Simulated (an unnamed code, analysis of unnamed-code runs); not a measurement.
## KS(100): segregation of V_S

How does the energy of V_S change with depth under the (100) face of KS? Model: a cell of 48 host atoms with 1 S taken out, a symmetric slab with vacuum.

Main program and level: unnamed code; plane-wave PAW DFT, PBEsol; a slab with vacuum, neutral defects.

## Step 1: The starting structure

The cell holds 47 atoms: 24 K and 23 S. Its edges and angles: a = 11.692 Å, b = 8.513 Å, c = 26.000 Å, α = 90.0°, β = 90.0°, γ = 90.0°. It derives from KS (space group P-62m), repeated 2×1×1. Vacuum lies along c. Nearest the centre at fractional (0.410, 0.745, 0.725): S44 at 2.12 Å, K35 at 2.96 Å, K8 at 3.00 Å, K33 at 3.05 Å, K7 at 3.19 Å, S21 at 3.73 Å, K31 at 4.61 Å, K30 at 4.75 Å.

Coordinates:

```xyz
47
Lattice="0.0000 11.6923 0.0000 -8.5125 0.0000 0.0000 0.0000 0.0000 26.0000" Properties=species:S:1:pos:R:3
K    -3.3117    2.9268    9.4305
K    -7.8886    2.9258   11.9088
K    -8.2677    2.9313    6.9391
K    -0.4696    0.0047    9.5173
K    -4.8562    0.0083    7.1604
K    -5.0247    0.0032   11.5184
K    -7.5672    2.9292   16.5859
K    -4.0125    2.9251   19.0696
K    -3.6325    2.9268   14.1035
K    -4.7239    0.0004   16.4957
K    -0.7675    0.0033   14.4957
K    -0.5982    0.0001   18.8531
S    -2.0944    4.7893    7.1714
S    -2.0893    1.0651    7.1604
S    -2.1214    1.0714   11.9193
S    -2.1204    4.7823   11.9192
S    -6.3720    1.8639    9.2286
S    -6.3680    3.9888    9.2299
S    -6.3775    4.7808   14.0944
S    -6.3768    1.0715   14.0955
S    -6.3489    1.0621   18.8426
S    -2.1107    1.8632   16.7854
S    -2.1145    3.9884   16.7785
K    -3.3158    8.7724    9.4308
K    -7.8907    8.7744   11.9072
K    -8.2701    8.7772    6.9365
K    -0.4670    5.8515    9.5185
K    -4.8550    5.8538    7.1592
K    -5.0235    5.8506   11.5171
K    -7.5721    8.7749   16.5783
K    -4.0104    8.7698   19.0826
K    -3.6356    8.7733   14.1062
K    -4.7269    5.8514   16.4946
K    -0.7687    5.8508   14.4946
K    -0.5993    5.8460   18.8523
S    -2.0978   10.6336    7.1746
S    -2.0915    6.9132    7.1660
S    -2.1214    6.9204   11.9209
S    -2.1218   10.6261   11.9196
S    -6.3726    7.7117    9.2286
S    -6.3727    9.8365    9.2306
S    -6.3771   10.6255   14.0946
S    -6.3767    6.9184   14.0914
S    -6.3558    6.9196   18.8349
S    -6.3467   10.6304   18.8490
S    -2.1156    7.7080   16.7888
S    -2.1158    9.8327   16.7827
```

The cell's shortest repeat is 8.5 Å.

## Step 2: The clean slab

The slab is cut stoichiometric, symmetric and without a dipole, at the in-plane lattice of the database's bulk structure, and all its atoms relax. Miller indices refer to pymatgen's conventional standard cell, whose axes can be ordered otherwise than in the space-group symbol.

slab/input.yaml

```yaml
crystal:
  lattice:
    - [0.0, 5.84614, 0.0]
    - [-8.512544, 0.0, 0.0]
    - [0.0, 0.0, 26.0]
  atoms:
    - { symbol: K, position: [0.5, 0.3921359, 0.3582292] }
    - { symbol: K, position: [0.5, 0.928932, 0.4596986] }
    - { symbol: K, position: [0.5, 0.928932, 0.2567599] }
    - { symbol: K, position: [0.0, 0.0571433, 0.3582292] }
    - { symbol: K, position: [0.0, 0.5964284, 0.2711414] }
    - { symbol: K, position: [0.0, 0.5964284, 0.4453171] }
    - { symbol: K, position: [0.5, 0.8921359, 0.6417708] }
    - { symbol: K, position: [0.5, 0.428932, 0.7432401] }
    - { symbol: K, position: [0.5, 0.428932, 0.5403014] }
    - { symbol: K, position: [0.0, 0.5571433, 0.6417708] }
    - { symbol: K, position: [0.0, 0.0964284, 0.5546829] }
    - { symbol: K, position: [0.0, 0.0964284, 0.7288586] }
    - { symbol: S, position: [0.8177608, 0.25, 0.2637154] }
    - { symbol: S, position: [0.1822392, 0.25, 0.2637154] }
    - { symbol: S, position: [0.1822392, 0.25, 0.4527431] }
    - { symbol: S, position: [0.8177608, 0.25, 0.4527431] }
    - { symbol: S, position: [0.3190239, 0.75, 0.3582292] }
    - { symbol: S, position: [0.6809761, 0.75, 0.3582292] }
    - { symbol: S, position: [0.8177608, 0.75, 0.5472569] }
    - { symbol: S, position: [0.1822392, 0.75, 0.5472569] }
    - { symbol: S, position: [0.1822392, 0.75, 0.7362846] }
    - { symbol: S, position: [0.8177608, 0.75, 0.7362846] }
    - { symbol: S, position: [0.3190239, 0.25, 0.6417708] }
    - { symbol: S, position: [0.6809761, 0.25, 0.6417708] }
basis:
  ecutwfc: 420
  xc_grid: 2
hamiltonian:
  xc: pbesol
  pseudopotentials: { kind: paw, paw: { folder: soft_1 }, xc_functional: pbe }
kpoints:
  mp_grid: { grid: [4, 2, 1] }
scf:
  occupations: { method: fermi_dirac, width: 0.01 }
  max_iter: 100
relax:
  f_tol: 0.01
  max_steps: 100
  random_displacement: { amplitude: 0.03, seed: 6327 }
output:
  forces: true
  eigenvalues: true
```

On the command line:

```
$ dft run input.yaml --threads 32 --pin off --max-ram 84787MiB --backend cuda --events-out ev --progress --plain --runs-dir out --max-vram 78GiB
```

Numbers of over 12 decimals in the logs are rounded to 6 here.

The program printed:

```text
[...]
Engine: dft, aarch64-unknown-linux-gnu
[...]
Pseudopotential: K, paw, valence charge 9, recommended cutoff 420 eV (normal), soft_1/K.paw
Pseudopotential: S, paw, valence charge 6, recommended cutoff 420 eV (normal), soft_1/S.paw
Functional definition: PBEsol
[...]
Crystal: 24 atoms, lattice volume = 1293.904 Å³
Basis set: ecut = 420 eV, 25317 PW (Γ), exchange–correlation on 80×120×360 points (8 copies of the dense FFT grid, shifted against one another)
Bands: 114, of which v1, the nominal top of the filled ones, is band 90 counted from 1 (89 counted from 0)
[...]
k-points: 6 of 8 (time reversal used)
[...]
Functional: x = pbesol(κ = 0.804, μ = 0.123457), c = pbesol(β = 0.046)
[...]
relax step   1: F+E_penalty+E_count = -28831.18326089 eV  Δ(F+E_penalty+E_count) = +0.000e0 eV  max|allowed force component| = 6.833e-1 eV/Å  Δτ_max = 0.0000 Å  (8 SCF iters, dr2 threshold 2.50e-6 eV, [...]
[...]
preconditioner: auto → Resta (q_TF=auto, 1.964 Å⁻¹)  ε∞=2.1  [insulator: Δε(μ)=0.697 eV  Ē_g=12.424 eV  σ=0.010 eV  W_gap=1.00  n_scr=166 (ndim 8)  ℏωp=12.9 eV  f_vac=0.442  D(μ)=0.00/eV (n_scr^D=0)   [...]
SCF iter   2: F=—  HF=-28831.613853 eV  |F-HF|=—  |Δ(HF+E_count)|=   1.02e-2  Δρ=1.18e-3  dr2=1.52e-2  ethr=4.96e-5  ⟨swp⟩=2.8  Hψ=1091  notcnv=0  defer=107
[...]
SCF iter   5: F=-28831.620782 eV  HF=-28831.620780 eV  |F-HF|=2.38e-6  |Δ(HF+E_count)|=   9.80e-5  Δρ=1.66e-5  dr2=4.26e-6  ethr=1.62e-8  ⟨swp⟩=16.2  Hψ=3626  notcnv=0
[...]
SCF 5 converged in 8 iterations: F = -28831.797549 eV  dr2 = 2.08e-10
relax step   5: F+E_penalty+E_count = -28831.79754948 eV  Δ(F+E_penalty+E_count) = -1.629e-3 eV  max|allowed force component| = 5.914e-3 eV/Å  Δτ_max = 0.0318 Å  (8 SCF iters, accepted)
SCF converged after 8 iterations
[...]
--- Relaxed structure (5 steps of the walk, 5 accepted, 0 SCFs on fresh bases) ---
[...]
```

The job ended after 4.4 s (1 × NVIDIA GB200 with 32 threads of Arm Neoverse V2, shared host; peak memory 1.2 GiB; 17 s of CPU time).

Step by step:

| step | energy less that of the first step (eV) | largest force component (eV/Å) |
| --- | --- | --- |
| 1 | 0.0000 | 0.6833 |
| 2 | -0.4375 | 0.3803 |
| 3 | -0.5929 | 0.0968 |
| 4 | -0.6127 | 0.0303 |
| 5 | -0.6143 | 0.0059 |

The atoms that moved most (Å, from the sites as typed, ahead of the random displacement, the mean shift of all atoms taken out):

| atom | dx | dy | dz | length |
| --- | --- | --- | --- | --- |
| K3 | -0.368 | 0.000 | 0.250 | 0.445 |
| K8 | -0.367 | -0.001 | -0.250 | 0.444 |
| S21 | 0.028 | -0.002 | -0.305 | 0.306 |
| S14 | 0.028 | -0.003 | 0.304 | 0.305 |
| S13 | 0.029 | 0.004 | 0.301 | 0.303 |
| S22 | 0.031 | 0.005 | -0.299 | 0.301 |
| K12 | 0.215 | -0.002 | -0.101 | 0.237 |
| K5 | 0.214 | -0.001 | 0.101 | 0.237 |

The relaxed structure:

```xyz
24
Lattice="0.0000 5.8461 0.0000 -8.5125 0.0000 0.0000 0.0000 0.0000 26.0000" Properties=species:S:1:pos:R:3
K    -3.3159    2.9273    9.4270
K    -7.8902    2.9268   11.9056
K    -8.2684    2.9268    6.9327
K    -0.4690    0.0046    9.5151
K    -4.8558    0.0034    7.1573
K    -5.0242    0.0041   11.5181
K    -7.5715    2.9278   16.5865
K    -4.0115    2.9264   19.0808
K    -3.6336    2.9271   14.1078
K    -4.7248    0.0035   16.4982
K    -0.7677    0.0042   14.4952
K    -0.5988    0.0022   18.8559
S    -2.0915    4.7889    7.1645
S    -2.0932    1.0666    7.1670
S    -2.1212    1.0729   11.9198
S    -2.1213    4.7814   11.9192
S    -6.3705    1.8646    9.2276
S    -6.3707    3.9891    9.2274
S    -6.3774    4.7814   14.0940
S    -6.3773    1.0729   14.0939
S    -6.3497    1.0671   18.8449
S    -6.3463    4.7894   18.8506
S    -2.1137    1.8640   16.7864
S    -2.1140    3.9886   16.7853
```

With the common shift taken out, atoms move by up to 0.45 Å from the bulk-cut sites, and by up to 0.31 Å along the normal.

On a dense mesh the slab's energy differs by under 1 meV an atom, so the sampling is kept; the layers are compared at one sampling, where most of this error should cancel, which was not tested.

## Step 3: Does the supercell reconstruct?

The clean supercell is relaxed from displaced atoms, since a reconstruction that only the larger cell allows would otherwise be counted to the defect.

pristine.relax/input.yaml

```yaml
crystal:
  lattice:
    - [0.0, 11.69228, 0.0]
    - [-8.512544, 0.0, 0.0]
    - [0.0, 0.0, 26.0]
  atoms:
    - { symbol: K, position: [0.25036543, 0.38952724, 0.36257509] }
    - { symbol: K, position: [0.25032071, 0.92689208, 0.45790688] }
    - { symbol: K, position: [0.25032328, 0.9713243, 0.26664118] }
    - { symbol: K, position: [0.00039371, 0.05509516, 0.36596475] }
[... 38 atom lines left out ...]
    - { symbol: S, position: [0.90893386, 0.7491732, 0.54207575] }
    - { symbol: S, position: [0.59175942, 0.74916845, 0.54207254] }
    - { symbol: S, position: [0.59126659, 0.74592, 0.72480213] }
    - { symbol: S, position: [0.90962189, 0.74551979, 0.72502303] }
    - { symbol: S, position: [0.659424, 0.24830195, 0.64562936] }
    - { symbol: S, position: [0.84113167, 0.24833402, 0.64558766] }
basis:
  ecutwfc: 420
  xc_grid: 2
hamiltonian:
  xc: pbesol
  pseudopotentials: { kind: paw, paw: { folder: soft_1 }, xc_functional: pbe }
kpoints:
  mp_grid: { grid: [2, 2, 1] }
scf:
  occupations: { method: fermi_dirac, width: 0.01 }
  max_iter: 80
output:
  forces: true
relax:
  f_tol: 0.015
  max_steps: 80
  random_displacement: { amplitude: 0.05, seed: 6336 }
```

The program printed:

```text
[...]
Crystal: 48 atoms, lattice volume = 2587.807 Å³
Basis set: ecut = 420 eV, 50629 PW (Γ), exchange–correlation on 160×120×360 points (8 copies of the dense FFT grid, shifted against one another)
Bands: 228, of which v1, the nominal top of the filled ones, is band 180 counted from 1 (179 counted from 0)
[...]
k-points: 4
[...]
relax step   1: F+E_penalty+E_count = -57663.33535627 eV  Δ(F+E_penalty+E_count) = +0.000e0 eV  max|allowed force component| = 9.253e-1 eV/Å  Δτ_max = 0.0000 Å  (9 SCF iters, dr2 threshold 5.63e-6 eV, [...]
[...]
SCF iter   2: F=—  HF=-57663.554725 eV  |F-HF|=—  |Δ(HF+E_count)|=   1.91e-2  Δρ=6.82e-4  dr2=8.14e-3  ethr=2.15e-5  ⟨swp⟩=4.0  Hψ=1096  notcnv=0  defer=163
[...]
SCF iter   5: F=-57663.553712 eV  HF=-57663.553706 eV  |F-HF|=6.15e-6  |Δ(HF+E_count)|=   2.31e-7  Δρ=2.00e-5  dr2=1.21e-5  ethr=1.49e-8  ⟨swp⟩=3.0  Hψ=3356  notcnv=0
[...]
SCF 4 converged in 4 iterations: F = -57663.594945 eV  dr2 = 1.76e-8
relax step   4: F+E_penalty+E_count = -57663.59494469 eV  Δ(F+E_penalty+E_count) = -1.544e-6 eV  max|allowed force component| = 1.072e-2 eV/Å  Δτ_max = 0.0000 Å  (4 SCF iters, accepted)
SCF converged after 4 iterations
[...]
--- Relaxed structure (4 steps of the walk, 4 accepted, 0 SCFs on fresh bases) ---
[...]
```

It took 4.9 s on 1 × NVIDIA GB200 with 32 threads; peak memory 1.3 GiB.

Atoms end at most 0.01 Å from the small cell's positions, so the small cell's structure is at least a local minimum.

## Step 4: The defect, layer by layer

Each layer's defect is relaxed from random displacements. Layer 1 is shown in full.

layer1_M0.relax/input.yaml

```yaml
crystal:
  lattice:
    - [0.0, 11.69228, 0.0]
    - [-8.512544, 0.0, 0.0]
    - [0.0, 0.0, 26.0]
  atoms:
    - { symbol: K, position: [0.25031683, 0.38903665, 0.36271056] }
    - { symbol: K, position: [0.25023352, 0.92669746, 0.45803161] }
    - { symbol: K, position: [0.25070345, 0.97123466, 0.26688819] }
    - { symbol: K, position: [0.00040418, 0.05516273, 0.36605092] }
    - { symbol: K, position: [0.00071279, 0.5704778, 0.27540015] }
    - { symbol: K, position: [0.00027416, 0.59026503, 0.44301396] }
    - { symbol: K, position: [0.25052276, 0.88894528, 0.63791977] }
    - { symbol: K, position: [0.25017114, 0.47135924, 0.73344608] }
    - { symbol: K, position: [0.25031703, 0.42672784, 0.54244164] }
    - { symbol: K, position: [3.194e-05, 0.5549341, 0.63444993] }
    - { symbol: K, position: [0.00028407, 0.09016174, 0.55752757] }
    - { symbol: K, position: [6.15e-06, 0.07027103, 0.72511999] }
    - { symbol: S, position: [0.40961256, 0.24603761, 0.2758214] }
    - { symbol: S, position: [0.09109843, 0.24543351, 0.27540016] }
    - { symbol: S, position: [0.09163664, 0.24921404, 0.45843474] }
    - { symbol: S, position: [0.40901724, 0.24909206, 0.45842903] }
    - { symbol: S, position: [0.15941094, 0.74853908, 0.35494785] }
    - { symbol: S, position: [0.34115149, 0.74807745, 0.35499783] }
    - { symbol: S, position: [0.40888154, 0.74919396, 0.54209365] }
    - { symbol: S, position: [0.09164019, 0.74910207, 0.54213303] }
    - { symbol: S, position: [0.09083838, 0.74582727, 0.72471596] }
    - { symbol: S, position: [0.15935289, 0.24794697, 0.64559111] }
    - { symbol: S, position: [0.34111471, 0.24839478, 0.64532593] }
    - { symbol: K, position: [0.75027181, 0.38951361, 0.3627212] }
    - { symbol: K, position: [0.75044542, 0.92695065, 0.45796743] }
    - { symbol: K, position: [0.75068561, 0.97151506, 0.26678661] }
    - { symbol: K, position: [0.50045679, 0.05485851, 0.36609678] }
    - { symbol: K, position: [0.5006584, 0.57033284, 0.27535493] }
    - { symbol: K, position: [0.50037805, 0.59012439, 0.44296436] }
    - { symbol: K, position: [0.75048436, 0.88952686, 0.6376271] }
    - { symbol: K, position: [0.75005307, 0.47111919, 0.7339459] }
    - { symbol: K, position: [0.75034997, 0.42708228, 0.54254606] }
    - { symbol: K, position: [0.50044612, 0.55528557, 0.63440905] }
    - { symbol: K, position: [0.50040235, 0.09030681, 0.55748486] }
    - { symbol: K, position: [0.49998855, 0.07040292, 0.72508738] }
    - { symbol: S, position: [0.9094535, 0.24643106, 0.27594569] }
    - { symbol: S, position: [0.59126348, 0.24569743, 0.27561534] }
    - { symbol: S, position: [0.59187663, 0.24921302, 0.45849438] }
    - { symbol: S, position: [0.9088099, 0.24924999, 0.45844566] }
    - { symbol: S, position: [0.6595565, 0.74860842, 0.35494496] }
    - { symbol: S, position: [0.84128354, 0.74862165, 0.35502262] }
    - { symbol: S, position: [0.90876104, 0.74913672, 0.5421005] }
    - { symbol: S, position: [0.59170986, 0.74909916, 0.54197807] }
    - { symbol: S, position: [0.59181171, 0.74664117, 0.72442055] }
    - { symbol: S, position: [0.9091782, 0.74556868, 0.72496132] }
    - { symbol: S, position: [0.65924119, 0.24853062, 0.64572128] }
    - { symbol: S, position: [0.84095381, 0.24854852, 0.64548794] }
basis:
  ecutwfc: 420
  xc_grid: 2
hamiltonian:
  xc: pbesol
  pseudopotentials: { kind: paw, paw: { folder: soft_1 }, xc_functional: pbe }
kpoints:
  mp_grid: { grid: [2, 2, 1] }
scf:
  occupations: { method: fermi_dirac, width: 0.01 }
  max_iter: 80
output:
  forces: true
relax:
  f_tol: 0.03
  max_steps: 90
  random_displacement: { amplitude: 0.05, seed: 6328 }
```

The program printed:

```text
[...]
Crystal: 47 atoms, lattice volume = 2587.807 Å³
Basis set: ecut = 420 eV, 50629 PW (Γ), exchange–correlation on 160×120×360 points (8 copies of the dense FFT grid, shifted against one another)
Bands: 224, of which v1, the nominal top of the filled ones, is band 177 counted from 1 (176 counted from 0)
[...]
k-points: 4
[...]
relax step   1: F+E_penalty+E_count = -56777.27891801 eV  Δ(F+E_penalty+E_count) = +0.000e0 eV  max|allowed force component| = 1.342e0 eV/Å  Δτ_max = 0.0000 Å  (8 SCF iters, dr2 threshold 2.25e-5 eV,  [...]
[...]
SCF iter   2: F=—  HF=-56777.651215 eV  |F-HF|=—  |Δ(HF+E_count)|=   5.44e-2  Δρ=9.10e-4  dr2=1.86e-2  ethr=6.45e-5  ⟨swp⟩=3.8  Hψ=1328  notcnv=0  defer=159
[...]
SCF iter   5: F=-56777.650402 eV  HF=-56777.650393 eV  |F-HF|=8.64e-6  |Δ(HF+E_count)|=   2.19e-5  Δρ=3.08e-5  dr2=2.75e-5  ethr=2.82e-8  ⟨swp⟩=3.0  Hψ=3400  notcnv=0
[...]
relax step   2: F+E_penalty+E_count = -56777.65040172 eV  Δ(F+E_penalty+E_count) = -3.715e-1 eV  max|allowed force component| = 3.005e-1 eV/Å  Δτ_max = 0.1949 Å  (5 SCF iters, dr2 threshold 1.00e-4 eV [...]
[...]
SCF 9 converged in 7 iterations: F = -56778.100462 eV  dr2 = 4.08e-8
[...]
SCF converged after 7 iterations
[...]
--- Relaxed structure (9 steps of the walk, 9 accepted, 0 SCFs on fresh bases) ---
[...]
```

Elapsed: 11 s, on 1 × NVIDIA GB200 with 32 threads; peak memory 1.4 GiB; 36 s of CPU time.

(Part 1 of 2 ends here.)

[Logs are printed without paths, hosts, clocks, repeated set-up lines and the standing remarks that a program may print on its own settings, such as how far it seeks lower states.]

[Hosts, paths, dates, database ids (printed as entryN), source tags and the programs' standing remarks are cut or masked in the printed files.]

[Maps of the electrostatic potential energy from the unnamed code leave out the sawtooth potential of an applied field or a dipole correction, so their vacuum need not be flat.]
